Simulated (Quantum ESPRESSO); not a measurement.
## Band extrema and thermoelectric coefficients of CaMoO4 (powellite)

Wanted: the gap, valleys, effective masses and constant-relaxation-time transport of CaMoO4 (powellite).

Program: Quantum ESPRESSO 7.5. Level of theory: DFT PBEsol, scalar-relativistic, plane waves, PseudoDojo norm-conserving pseudopotentials. Results are calculated unless marked as measured.

**What experiment says.**

For CaMoO4, tetragonal scheelite (thin platelet cleaved from flux-grown single crystal), “The high-pressure behavior of CaMoO4” (2017, arxiv:1709.09825) gives, by optical absorption: band gap (direct optical gap from absorption edge) 4.5 ± 0.05 eV [optical absorption-edge gap of a thin platelet; excitonic effects not separated].

## 1. The starting structure

The structure is tetragonal, space group I4_1/a (No. 88). The conventional cell has a = 5.224 Å, b = 5.224 Å, c = 11.428 Å, α = 90.00°, β = 90.00°, γ = 90.00°. Ca has 8 O at 2.44 to 2.47 Å nearest. Mo has 4 O at 1.77 Å nearest. O has 1 Mo at 1.77 Å and 2 Ca at 2.44 to 2.47 Å nearest. Farther neighbours and most contacts between anions are not listed.

## 2. A first look on a coarse mesh

A cheap first run: it tells metal from semiconductor and sets the mesh and the occupations of what follows.

Input file probe.in:

```
&control
   calculation = 'scf'
   prefix = 'x'
   outdir = './tmp'
   pseudo_dir = './pseudo'
   tprnfor = .true.
   tstress = .true.
   verbosity = 'high'
/
&system
   ibrav = 0
   nat = 12
   ntyp = 3
   ecutwfc = 84.0
   occupations = 'smearing'
   smearing = 'gaussian'
   degauss = 0.01
/
&electrons
   conv_thr = 1.0d-07
   mixing_beta = 0.7
   electron_maxstep = 100
/
ATOMIC_SPECIES
 Ca     40.0780  Ca.upf
 Mo     95.9500  Mo.upf
 O      15.9990  O.upf
CELL_PARAMETERS angstrom
    -2.611800000    2.611800000    5.714250000
     2.611800000   -2.611800000    5.714250000
     2.611800000    2.611800000   -5.714250000
ATOMIC_POSITIONS crystal
 Ca     0.750000000   0.250000000   0.500000000
 Ca     0.000000000   0.000000000   0.000000000
 Mo     0.250000000   0.750000000   0.500000000
 Mo     0.500000000   0.500000000   0.000000000
 O      0.577760000   0.982460000   0.891420000
 O      0.732460000   0.341040000   0.904700000
 O      0.091040000   0.686340000   0.108580000
 O      0.436340000   0.827760000   0.095300000
 O      0.172240000   0.267540000   0.608580000
 O      0.017540000   0.908960000   0.595300000
 O      0.658960000   0.563660000   0.391420000
 O      0.313660000   0.422240000   0.404700000
K_POINTS automatic
 6 6 6 0 0 0
```

Started as:

```console
OMP_NUM_THREADS=1 mpirun -n 4 pw.x -nk 4 -in probe.in > probe.out
```

What it wrote:

```text
Program PWSCF v.7.5

     This program is part of the open-source Quantum ESPRESSO suite
     for quantum simulation of materials; please cite
         "P. Giannozzi et al., J. Phys.:Condens. Matter 21 395502 (2009);
         "P. Giannozzi et al., J. Phys.:Condens. Matter 29 465901 (2017);
         "P. Giannozzi et al., J. Chem. Phys. 152 154105 (2020);
     in publications or presentations arising from this work. More details at

     Message from routine setup:
     using ibrav=0 with symmetry is DISCOURAGED, use correct ibrav instead

     G-vector sticks info
     --------------------
     sticks:   dense  smooth     PW     G-vecs:    dense   smooth      PW
     Sum        4023    4023   1221               109503   109503   18363

     Using Slab Decomposition

     bravais-lattice index     =            0
     lattice parameter (alat)  =      12.8579  a.u.
     unit-cell volume          =    1052.1936 (a.u.)^3
     number of atoms/cell      =           12
     number of atomic types    =            3
     number of electrons       =        96.00
     number of Kohn-Sham states=           58
     kinetic-energy cutoff     =      84.0000  Ry
     charge density cutoff     =     336.0000  Ry
     scf convergence threshold =      1.0E-07
     mixing beta               =       0.7000
     number of iterations used =            8  plain     mixing
     Exchange-correlation= PBESOL
                           (   1   4  10   8   0   0   0)

     celldm(1)=  12.857868  celldm(2)=   0.000000  celldm(3)=   0.000000
     celldm(4)=   0.000000  celldm(5)=   0.000000  celldm(6)=   0.000000

     crystal axes: (cart. coord. in units of alat)
               a(1) = (  -0.383857   0.383857   0.839826 )
               a(2) = (   0.383857  -0.383857   0.839826 )
               a(3) = (   0.383857   0.383857  -0.839826 )

     reciprocal axes: (cart. coord. in units 2 pi/alat)
               b(1) = (  0.000000  1.302567  0.595362 )
               b(2) = (  1.302567  0.000000  0.595362 )
               b(3) = (  1.302567  1.302567  0.000000 )

     PseudoPot. # 1 for Ca read from file:
     ./pseudo/Ca.upf
     Pseudo is Norm-conserving + core correction, Zval = 10.0
     Using radial grid of 1746 points,  6 beta functions with:
                l(1) =   0
                l(2) =   0
                l(3) =   1
                l(4) =   1
                l(5) =   2
                l(6) =   2

     PseudoPot. # 2 for Mo read from file:
     ./pseudo/Mo.upf
     Pseudo is Norm-conserving + core correction, Zval = 14.0
     Using radial grid of 1640 points,  6 beta functions with:
                l(1) =   0
                l(2) =   0
                l(3) =   1
                l(4) =   1
                l(5) =   2
                l(6) =   2

     PseudoPot. # 3 for O  read from file:
     ./pseudo/O.upf
     Pseudo is Norm-conserving + core correction, Zval =  6.0
     Using radial grid of  936 points,  5 beta functions with:
                l(1) =   0
                l(2) =   0
                l(3) =   1
                l(4) =   1
                l(5) =   2

     atomic species   valence    mass     pseudopotential
     Ca               10.00    40.07800     Ca( 1.00)
     Mo               14.00    95.95000     Mo( 1.00)
     O                 6.00    15.99900     O ( 1.00)

      8 Sym. Ops., with inversion, found ( 4 have fractional translation)

                                    s                        frac. trans.

      isym =  1     identity

 cryst.   s( 1) = (     1          0          0      )
                  (     0          1          0      )
                  (     0          0          1      )

 cart.    s( 1) = (  1.0000000  0.0000000 -0.0000000 )
                  (  0.0000000  1.0000000  0.0000000 )
                  ( -0.0000000 -0.0000000  1.0000000 )

      isym =  2     180 deg rotation - cart. axis [0,0,1]

 cryst.   s( 2) = (     0          1          0      )
                  (     1          0          0      )
                  (    -1         -1         -1      )

 cart.    s( 2) = ( -1.0000000 -0.0000000 -0.0000000 )
                  ( -0.0000000 -1.0000000  0.0000000 )
                  (  0.0000000  0.0000000  1.0000000 )

      isym =  3      90 deg rotation - cart. axis [0,0,-1]

 cryst.   s( 3) = (     1          1          1      )    f =(  0.2500000 )
                  (     0          0         -1      )       ( -0.2500000 )
                  (    -1          0          0      )       ( -0.5000000 )

 cart.    s( 3) = ( -0.0000000  1.0000000 -0.0000000 )    f =( -0.3838573 )
                  ( -1.0000000  0.0000000  0.0000000 )       ( -0.0000000 )
                  (  0.0000000 -0.0000000  1.0000000 )       (  0.4199128 )

      isym =  4      90 deg rotation - cart. axis [0,0,1]

 cryst.   s( 4) = (     0          0         -1      )    f =(  0.2500000 )
                  (     1          1          1      )       ( -0.2500000 )
                  (     0         -1          0      )       ( -0.5000000 )

 cart.    s( 4) = (  0.0000000 -1.0000000 -0.0000000 )    f =( -0.3838573 )
                  (  1.0000000 -0.0000000  0.0000000 )       ( -0.0000000 )
                  ( -0.0000000  0.0000000  1.0000000 )       (  0.4199128 )

      isym =  5     inversion

 cryst.   s( 5) = (    -1          0          0      )    f =(  0.2500000 )
                  (     0         -1          0      )       ( -0.2500000 )
                  (     0          0         -1      )       ( -0.5000000 )

 cart.    s( 5) = ( -1.0000000 -0.0000000  0.0000000 )    f =( -0.3838573 )
                  ( -0.0000000 -1.0000000 -0.0000000 )       ( -0.0000000 )
                  (  0.0000000  0.0000000 -1.0000000 )       (  0.4199128 )

      isym =  6     inv. 180 deg rotation - cart. axis [0,0,1]

 cryst.   s( 6) = (     0         -1          0      )    f =(  0.2500000 )
                  (    -1          0          0      )       ( -0.2500000 )
                  (     1          1          1      )       ( -0.5000000 )

 cart.    s( 6) = (  1.0000000  0.0000000  0.0000000 )    f =( -0.3838573 )
                  (  0.0000000  1.0000000 -0.0000000 )       ( -0.0000000 )
                  ( -0.0000000 -0.0000000 -1.0000000 )       (  0.4199128 )

      isym =  7     inv.  90 deg rotation - cart. axis [0,0,-1]

 cryst.   s( 7) = (    -1         -1         -1      )
                  (     0          0          1      )
                  (     1          0          0      )

 cart.    s( 7) = (  0.0000000 -1.0000000  0.0000000 )
                  (  1.0000000 -0.0000000 -0.0000000 )
[...]
k = 0.2171 0.6513 0.0000 ( 13671 PWs)   bands (ev):

[...]
k =-0.8684-0.4342 0.0000 ( 13664 PWs)   bands (ev):

[...]
k =-0.0000-0.0000 0.3969 ( 13708 PWs)   bands (ev):

[...]
k =-1.3026-0.2171-0.0992 ( 13696 PWs)   bands (ev):

[...]
k =-0.0000 0.8684-0.0000 ( 13692 PWs)   bands (ev):

[...]
k =-1.0855-0.2171-0.0000 ( 13690 PWs)   bands (ev):

[...]
occupation numbers
[...]
k =-1.3026-1.3026-0.5954 ( 13732 PWs)   bands (ev):

[...]
occupation numbers
[...]
k = 0.2171 0.4342-0.0992 ( 13680 PWs)   bands (ev):

[...]
occupation numbers
[...]
k = 0.4342 0.6513-0.0992 ( 13668 PWs)   bands (ev):

[...]
occupation numbers
[...]
k = 0.2171 0.6513-0.1985 ( 13674 PWs)   bands (ev):

[...]
13.1641  13.4748

     occupation numbers
[...]
0.0000   0.0000

          k = 0.2171-0.4342 0.2977 ( 13677 PWs)   bands (ev):

[...]
13.2828  13.5541

     occupation numbers
[...]
0.0000   0.0000

          k =-0.4342-1.0855 0.0992 ( 13688 PWs)   bands (ev):

[...]
13.2648  13.5333

     occupation numbers
[...]
0.0000   0.0000

          k = 0.6513 0.2171-0.0000 ( 13671 PWs)   bands (ev):

[...]
10.6855  10.9135  11.0465  11.2109  12.3066  12.5556  12.6347  13.0669
    13.4413  13.5882

     occupation numbers
     1.0000   1.0000   1.0000   1.0000   1.0000   1.0000   1.0000   1.0000
     1.0000   1.0000   1.0000   1.0000   1.0000   1.0000   1.0000   1.0000
     1.0000   1.0000   1.0000   1.0000   1.0000   1.0000   1.0000   1.0000
     1.0000   1.0000   1.0000   1.0000   1.0000   1.0000   1.0000   1.0000
     1.0000   1.0000   1.0000   1.0000   1.0000   1.0000   1.0000   1.0000
     1.0000   1.0000   1.0000   1.0000   1.0000   1.0000   1.0000   1.0000
     0.0000   0.0000   0.0000   0.0000   0.0000   0.0000   0.0000   0.0000
     0.0000   0.0000

     the Fermi energy is     8.4583 ev

!    total energy              =    -700.41341324 Ry
     estimated scf accuracy    <       0.00000008 Ry
     smearing contrib. (-TS)   =      -0.00000000 Ry
     internal energy E=F+TS    =    -700.41341324 Ry

     The total energy is F=E-TS. E is the sum of the following terms:
     one-electron contribution =    -243.38196977 Ry
     hartree contribution      =     166.69516087 Ry
     xc contribution           =    -135.75367009 Ry
     ewald contribution        =    -487.97293425 Ry

     convergence has been achieved in   9 iterations

     Forces acting on atoms (cartesian axes, Ry/au):

     atom    1 type  1   force =    -0.00000000   -0.00000000   -0.00000000
     atom    2 type  1   force =    -0.00000000    0.00000000    0.00000000
     atom    3 type  2   force =    -0.00000000   -0.00000000    0.00000000
     atom    4 type  2   force =    -0.00000000   -0.00000000    0.00000000
     atom    5 type  3   force =     0.00419791    0.00621473    0.00522288
     atom    6 type  3   force =    -0.00621473    0.00419791    0.00522288
     atom    7 type  3   force =    -0.00419791   -0.00621473    0.00522288
     atom    8 type  3   force =     0.00621473   -0.00419791    0.00522288
     atom    9 type  3   force =    -0.00419791   -0.00621473   -0.00522288
     atom   10 type  3   force =     0.00621473   -0.00419791   -0.00522288
     atom   11 type  3   force =     0.00419791    0.00621473   -0.00522288
     atom   12 type  3   force =    -0.00621473    0.00419791   -0.00522288
     The non-local contrib.  to forces
     atom    1 type  1   force =     0.00000000    0.00000000    0.00000000
     atom    2 type  1   force =     0.00000000    0.00000000    0.00000000
     atom    3 type  2   force =    -0.00000000   -0.00000000   -0.00000000
     atom    4 type  2   force =     0.00000000    0.00000000    0.00000000
[...]
The ionic contribution  to forces
[...]
The local contribution  to forces
[...]
The core correction contribution to forces
[...]
The Hubbard contrib.    to forces
[...]
The SCF correction term to forces
[...]
atom    5 type  3   force =     0.00008822    0.00022942    0.00011291
     atom    6 type  3   force =    -0.00022942    0.00008822    0.00011291
     atom    7 type  3   force =    -0.00008822   -0.00022942    0.00011291
     atom    8 type  3   force =     0.00022942   -0.00008822    0.00011291
     atom    9 type  3   force =    -0.00008822   -0.00022942   -0.00011291
     atom   10 type  3   force =     0.00022942   -0.00008822   -0.00011291
     atom   11 type  3   force =     0.00008822    0.00022942   -0.00011291
     atom   12 type  3   force =    -0.00022942    0.00008822   -0.00011291

     Total force =     0.025849     Total SCF correction =     0.000765

     Computing stress (Cartesian axis) and pressure

          total   stress  (Ry/bohr**3)                   (kbar)     P=       -5.16
  -0.00002444  -0.00000000  -0.00000000           -3.60       -0.00       -0.00
   0.00000000  -0.00002444   0.00000000            0.00       -3.60        0.00
   0.00000000  -0.00000000  -0.00005624            0.00       -0.00       -8.27

     kinetic stress (kbar)  29509.55      0.00      0.00
                                0.00  29509.55      0.00
                               -0.00      0.00  29520.68

     local   stress (kbar) -12442.24     -0.00     -0.00
                               -0.00 -12442.24     -0.00
                               -0.00     -0.00 -13144.89

     nonloc. stress (kbar)   3641.75      0.00     -0.00
                                0.00   3641.75     -0.00
                               -0.00     -0.00   3652.75

     hartree stress (kbar)   7609.88      0.00      0.00
                                0.00   7609.88      0.00
                                0.00      0.00   8085.56

     exc-cor stress (kbar)  -1291.56      0.00      0.00
                                0.00  -1291.56      0.00
                                0.00      0.00  -1292.15

     corecor stress (kbar)  -4223.16     -0.00      0.00
                               -0.00  -4223.16     -0.00
                                0.00     -0.00  -4223.33

     ewald   stress (kbar) -22807.81      0.00     -0.00
                                0.00 -22807.81     -0.00
                               -0.00     -0.00 -22606.90

     hubbard stress (kbar)      0.00      0.00      0.00
                                0.00      0.00      0.00
                                0.00      0.00      0.00

     DFT-D   stress (kbar)      0.00      0.00      0.00
[...]
XDM     stress (kbar)      0.00      0.00      0.00
[...]
dft-nl  stress (kbar)      0.00      0.00      0.00
                                0.00      0.00      0.00
                                0.00      0.00      0.00

     TS-vdW  stress (kbar)      0.00      0.00      0.00
                                0.00      0.00      0.00
                                0.00      0.00      0.00

     MDB     stress (kbar)      0.00      0.00      0.00
                                0.00      0.00      0.00
                                0.00      0.00      0.00

     3D-RISM stress (kbar)      0.00      0.00      0.00
                                0.00      0.00      0.00
                                0.00      0.00      0.00

     Writing all to output data dir ./tmp/x.save/ :
     XML data file, charge density, pseudopotentials, collected wavefunctions

   JOB DONE.
```

Run time: 4.4 min. Hardware: 4 MPI ranks of Intel Xeon 6975P-C (Granite Rapids), shared host; peak memory 0.34 GiB.

This step gave:

```yaml
free_energy: -9529.6100 eV
energy_per_atom: -794.1342 eV
volume_per_atom: 12.99 Å³
pressure: -0.5157 GPa
gap_on_the_ground_state_mesh: 3.442 eV
```

Force by atom:

```tsv
atom	x (eV/Å)	y (eV/Å)	z (eV/Å)	size
Ca1	0.000	0.000	0.000	0.000
Ca2	0.000	0.000	0.000	0.000
Mo3	0.000	0.000	0.000	0.000
Mo4	0.000	0.000	0.000	0.000
O5	0.108	0.160	0.134	0.235
O6	-0.160	0.108	0.134	0.235
O7	-0.108	-0.160	0.134	0.235
O8	0.160	-0.108	0.134	0.235
O9	-0.108	-0.160	-0.134	0.235
O10	0.160	-0.108	-0.134	0.235
O11	0.108	0.160	-0.134	0.235
O12	-0.160	0.108	-0.134	0.235
```

The cell starts near rest (-0.5 GPa), and the mesh shows a gap of 3.44 eV.

(Continued in part 2 of 4.)

[Launcher and loader lines and one remark on files are left out of these logs.]

[Logs are printed without paths, hosts, clocks, repeated set-up lines and the standing remarks that a program may print on its own settings, such as how far it seeks lower states.]

[Hosts, paths, dates, database ids (printed as entryN), source tags and the programs' standing remarks are cut or masked in the printed files.]
